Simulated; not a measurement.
# Pa: which magnetic order is lowest, part 2 of 2

A self-consistent run ends on one state, which hangs on the start. Several orders of Pa are therefore started and their energies compared.

Plane-wave spin-polarised DFT; first run at LDA with U = 2 eV on Pa f; each input names its own settings.

So far. Step 2 (Run 1 (ferro +)): The run ends non-magnetic by the rule used here (no moment over 0.15 μB; the largest is 0.000).

## 3. Run 2 (antiferro q=(1/2,1/2,1/2) +−)

Level of this step: LDA with U = 2 eV on Pa f; plane-wave spin-polarised DFT, collinear, default PAW files, self-consistent single point.

Wavevectors q are in fractions of the reciprocal vectors of the first cell as typed.

Now an order with opposed moments, at the same cutoff and smearing.

The cell is doubled to 2 atoms to hold this order.

Contents of input.yaml:

```yaml
crystal:
  lattice:
    - [-3.925, 3.925, 3.238]
    - [0.0, 0.0, 3.238]
    - [0.0, 3.925, 0.0]
  atoms:
    - { symbol: Pa, position: [0.0, 0.0, 0.0], spin: 1.0 }
    - { symbol: Pa, position: [0.5, 0.0, 0.0], spin: -1.0 }
magnetization:
  spin_polarized: true
kpoints:
  mp_grid: { grid: [7, 14, 14] }
hamiltonian:
  xc: lda
  hubbard:
    sites: [{ species: Pa, l: f, u_eff: 2.0 }]
    projectors: ortho-atomic
scf:
  occupations: { method: fermi_dirac, width: 0.1 }
checkpoint:
  write: ground.run
  compress: false
  write_wavefunctions: false
  write_every: 100000
```

Launch:

```sh
dft run input.yaml --threads 4 --pin off --max-ram 8192MiB --backend cpu --events-out ev --progress --plain --runs-dir out
```

Numbers of over 12 decimals in the logs are rounded to 6 here.

Output:

```text
[...]
Crystal: 2 atoms, lattice volume = 49.883 Å³
Basis set: ecut = 420 eV, 1011 PW (Γ)
Bands: 18, of which v1, the nominal top of the filled ones, is band 13 counted from 1 (12 counted from 0)
Symmetry: 16 space group operations
[...]
k-points: 144 of 1372
[...]
Starting moments: Σ|m| = 2 μB on 2 of 2 sites
Starting magnetic order: antiferromagnet; a translation exchanges its spin sublattices: spin-degenerate at every k-point
[...]
the translation (0.5, 0, 0) carries every atom to within crystal.symmetry.tolerance of an atom of its element with the starting moment reversed, but both spin channels are solved: the dense FFT box has an odd point count along it
SCF iter   1: F=—  HF=-26556.361373 eV  |F-HF|=—  |Δ(HF+E_count)|=         —  Δρ=4.86e-2 (↑4.86e-2 ↓4.86e-2)  dr2=4.68e0  dr2_m=1.78e-1  M=0.000 μB ∫|m|=0.425 μB  β_m=0.30  ethr=3.10e-3  ⟨swp⟩=4.6  Hψ=23798  notcnv=0
[...]
spin=Collinear: Kerker preconditioning applied to the charge; magnetization (m = ρ↑ − ρ↓) channel mixes plain (no charge-response kernel on spin).
SCF iter   2: F=—  HF=-26555.647687 eV  |F-HF|=—  |Δ(HF+E_count)|=   7.14e-1  Δρ=3.29e-2 (↑3.29e-2 ↓3.29e-2)  dr2=2.11e0  dr2_m=9.22e-2  M=0.000 μB ∫|m|=0.381 μB  β_m=0.30  ethr=3.10e-3  ⟨swp⟩=3.8  Hψ=13170  notcnv=0
[...]
SCF iter  14: F=-26555.111914 eV  HF=-26555.111914 eV  |F-HF|=3.42e-9  |Δ(HF+E_count)|=   6.43e-7  Δρ=8.67e-6 (↑8.67e-6 ↓7.74e-6)  dr2=6.35e-8  dr2_m=1.65e-8  M=0.000 μB ∫|m|=0.000 μB  ethr=3.20e-10  ⟨swp⟩=4.6  Hψ=17034  notcnv=0
SCF 1, on 18 bands, converged in 14 iterations: F = -26555.111914 eV; the run's SCF on all bands comes behind
[...]
SCF converged after 14 iterations
Magnetization: 0.0000 μB (13.0000 up, 13.0000 down)
Absolute magnetization: 0.0004 μB (∫|ρ↑−ρ↓|, with the PAW one-centre terms)
[...]
Per-site moments (μB) at R_I (Å): [(0.000149686, 1.325401), (-0.00014954, 1.325401)]
Free energy (F): -26555.111914 eV
[...]
Internal energy: -26554.987275 eV  (E = F + TS)
E sigma→0 (E₀):  -26555.049595 eV
Entropy (-TS):   -0.124638 eV (-62.319 meV/atom)
Fermi energy:    20.120786 eV
[...]
--- Band table (eV; the first three rows and the last of 288) ---
  k-point 0 ↑: bands = [... 9 lower, 15.8597, 16.5237, 19.6547, 19.8334, 19.8334, 20.8075, 20.8809, 21.3340, ... 1 higher]
  k-point 1 ↑: bands = [... 9 lower, 16.0641, 16.6025, 19.4687, 19.8232, 20.0875, 20.8201, 20.8832, 21.2556, ... 1 higher]
  k-point 2 ↑: bands = [... 9 lower, 16.6539, 16.8279, 19.3654, 19.7970, 20.4624, 20.8548, 20.8902, 20.9887, ... 1 higher]
  k-point 143 ↓: bands = [... 9 lower, 18.0112, 19.1471, 19.1471, 20.1098, 20.1101, 20.6120, 20.6121, 21.2403, ... 1 higher]
[...]
Bands: 31, of which v1, the nominal top of the filled ones, is band 13 counted from 1 (12 counted from 0)
[...]
Starting moments: Σ|m| = 2 μB on 2 of 2 sites; this step starts from the density that it was given
[...]
SCF iter   6: F=-26555.111914 eV  HF=-26555.111914 eV  |F-HF|=1.09e-11  |Δ(HF+E_count)|=  1.02e-10  Δρ=1.25e-7 (↑7.39e-8 ↓1.25e-7)  dr2=6.30e-12  dr2_m=3.73e-12  M=0.000 μB ∫|m|=0.000 μB  ethr=1.00e-12  ⟨swp⟩=1.0  Hψ=21279  notcnv=0
SCF 2 converged in 6 iterations: F = -26555.111914 eV  dr2 = 6.30e-12
[...]
SCF converged after 20 iterations (14 of them on 18 bands)
Magnetization: 0.0000 μB (13.0000 up, 13.0000 down)
Absolute magnetization: 0.0000 μB (∫|ρ↑−ρ↓|, with the PAW one-centre terms)
[...]
Per-site moments (μB) at R_I (Å): [(1.4353566280777786e-6, 1.325401), (-1.4317250657225133e-6, 1.325401)]
Free energy (F): -26555.111914 eV
[...]
Internal energy: -26554.987279 eV  (E = F + TS)
E sigma→0 (E₀):  -26555.049597 eV
Entropy (-TS):   -0.124635 eV (-62.317 meV/atom)
Fermi energy:    20.120844 eV
[...]
--- Band table (eV; the first three rows and the last of 288) ---
  k-point 0 ↑: bands = [... 9 lower, 15.8597, 16.5237, 19.6548, 19.8335, 19.8335, 20.8076, 20.8810, 21.3341, ... 14 higher]
  k-point 1 ↑: bands = [... 9 lower, 16.0641, 16.6025, 19.4687, 19.8232, 20.0875, 20.8202, 20.8833, 21.2557, ... 14 higher]
  k-point 2 ↑: bands = [... 9 lower, 16.6539, 16.8279, 19.3654, 19.7971, 20.4624, 20.8549, 20.8903, 20.9888, ... 14 higher]
  k-point 143 ↓: bands = [... 9 lower, 18.0111, 19.1471, 19.1471, 20.1100, 20.1100, 20.6121, 20.6121, 21.2404, ... 14 higher]
Occupation matrices written to <dir>
```

Wall time 9.6 s (4 threads of Intel Xeon 6975P-C (Granite Rapids), shared host); peak memory 0.79 GiB.

The site moment vanishes on all atoms.

The run ends non-magnetic by the rule used here (no moment over 0.15 μB; the largest is 0.000).

## 4. Start 3: antiferro q=(0,0,1/2) +−

A self-consistent run from these starting moments shows which magnetic state they lead to.

The cell is doubled to 2 atoms to hold this order.

This run holds the same structure in another cell (a 6.426 → 3.213 Å, b 3.238 → 3.213 Å, c 3.925 → 6.426 Å, α 90.0 → 104.7°, β 52.4 → 104.7°, γ 59.7 → 119.5°).

input.yaml, the sections that differ from step 3:

```yaml
crystal:
  lattice:
    - [-1.9625, 1.9625, 1.619]
    - [1.9625, -1.9625, 1.619]
    - [3.925, 3.925, -3.238]
  atoms:
    - { symbol: Pa, position: [0.0, 0.0, 0.0], spin: 1.0 }
    - { symbol: Pa, position: [0.0, 0.0, 0.5], spin: -1.0 }
kpoints:
  mp_grid: { grid: [14, 14, 7] }
# magnetization, hamiltonian, scf, checkpoint: as in step 3
```

Output:

```text
[...]
Crystal: 2 atoms, lattice volume = 49.883 Å³
Basis set: ecut = 420 eV, 991 PW (Γ)
Bands: 18, of which v1, the nominal top of the filled ones, is band 13 counted from 1 (12 counted from 0)
Symmetry: 8 space group operations
[...]
k-points: 228 of 1372
[...]
Starting moments: Σ|m| = 2 μB on 2 of 2 sites
[...]
k-point 1 ↑: bands = [... 9 lower, 16.7954, 19.4687, 19.7331, 19.8232, 20.0875, 20.5010, 20.8833, 20.9547, ... 14 higher]
  k-point 2 ↑: bands = [... 9 lower, 16.8735, 19.3654, 19.7342, 19.7971, 20.3454, 20.4624, 20.8903, 20.9383, ... 14 higher]
  k-point 227 ↓: bands = [... 9 lower, 17.4545, 17.5594, 18.6515, 19.8064, 20.4749, 20.9026, 20.9488, 21.5621, ... 14 higher]
Occupation matrices written to <dir>
[key lines of the parts left out:]
SCF converged after 21 iterations (16 of them on 18 bands)
Magnetization: 0.0000 μB (13.0000 up, 13.0000 down)
Free energy (F): -26555.111914 eV
Fermi energy:    20.120844 eV
```

Elapsed: 13 s, on 4 threads; peak memory 0.99 GiB; 48 s of CPU time.

The site moment vanishes on all atoms.

The run ends non-magnetic by the rule used here (no moment over 0.15 μB; the largest is 0.000).

## 5. Start 4: antiferro q=(0,1/2,0) +−

The density is converged from the given moments; the state reached depends on that start.

The cell is doubled to 2 atoms to hold this order.

This run holds the same structure in another cell (b 3.213 → 6.426 Å, c 6.426 → 3.213 Å).

input.yaml, the sections that differ from step 4:

```yaml
crystal:
  lattice:
    - [-1.9625, 1.9625, 1.619]
    - [3.925, -3.925, 3.238]
    - [1.9625, 1.9625, -1.619]
  atoms:
    - { symbol: Pa, position: [0.0, 0.0, 0.0], spin: 1.0 }
    - { symbol: Pa, position: [0.0, 0.5, 0.0], spin: -1.0 }
kpoints:
  mp_grid: { grid: [14, 7, 14] }
# magnetization, hamiltonian, scf, checkpoint: as in step 4
```

Output:

```text
[...]
Crystal: 2 atoms, lattice volume = 49.883 Å³
Basis set: ecut = 420 eV, 1001 PW (Γ)
Bands: 18, of which v1, the nominal top of the filled ones, is band 13 counted from 1 (12 counted from 0)
Symmetry: 4 space group operations
[...]
k-points: 372 of 1372
[...]
Starting moments: Σ|m| = 2 μB on 2 of 2 sites
[...]
k-point 1 ↑: bands = [... 9 lower, 16.5192, 18.0382, 19.4687, 19.8232, 20.0875, 20.3564, 20.8833, 21.1193, ... 14 higher]
  k-point 2 ↑: bands = [... 9 lower, 16.9583, 18.4367, 19.3654, 19.7971, 20.2337, 20.4624, 20.8903, 20.9937, ... 14 higher]
  k-point 371 ↓: bands = [... 9 lower, 17.6287, 18.8666, 19.4173, 19.6204, 20.2570, 20.3029, 20.3844, 21.1920, ... 14 higher]
Occupation matrices written to <dir>
[key lines of the parts left out:]
SCF converged after 21 iterations (16 of them on 18 bands)
Magnetization: -0.0000 μB (13.0000 up, 13.0000 down)
Free energy (F): -26555.111914 eV
Fermi energy:    20.120844 eV
```

Wall time 22 s (4 threads); peak memory 1.3 GiB; 82 s of CPU time.

The run ends non-magnetic by the rule used here (no moment over 0.15 μB; the largest is 0.000).

## 6. What came out

| Item | Value |
| --- | --- |
| lowest state found | non-magnetic |
| starts that kept a moment | 0 of 4 |

**Reading.** None of the 4 starts keeps a moment, so these runs find no magnetism at this level; orders in larger cells may still exist. The runs' energies spread over under 0.001 meV an atom.

**Limits.** Only free energies at a smearing of 0.1 eV are compared; with states at the Fermi level the differences shift at zero width. Only the starts of this study were tried, which is no proof of the ground state: further patterns and wavevectors are not in the ranking. The cell is a database entry; whether it is the phase that this substance takes at low temperature was not checked, so the results belong to this structure alone.

[Logs and program files are shortened in this print: banners, set-up blocks, solver, clock and traceback lines can be left out without a mark of their own.]

[Logs are printed without paths, hosts, clocks, repeated set-up lines and the standing remarks that a program may print on its own settings, such as how far it seeks lower states.]

[Hosts, paths, dates, database ids (printed as entryN), source tags and the programs' standing remarks are cut or masked in the printed files.]

[Where a cell is said to come from a database of computed structures, the database is the Materials Project.]
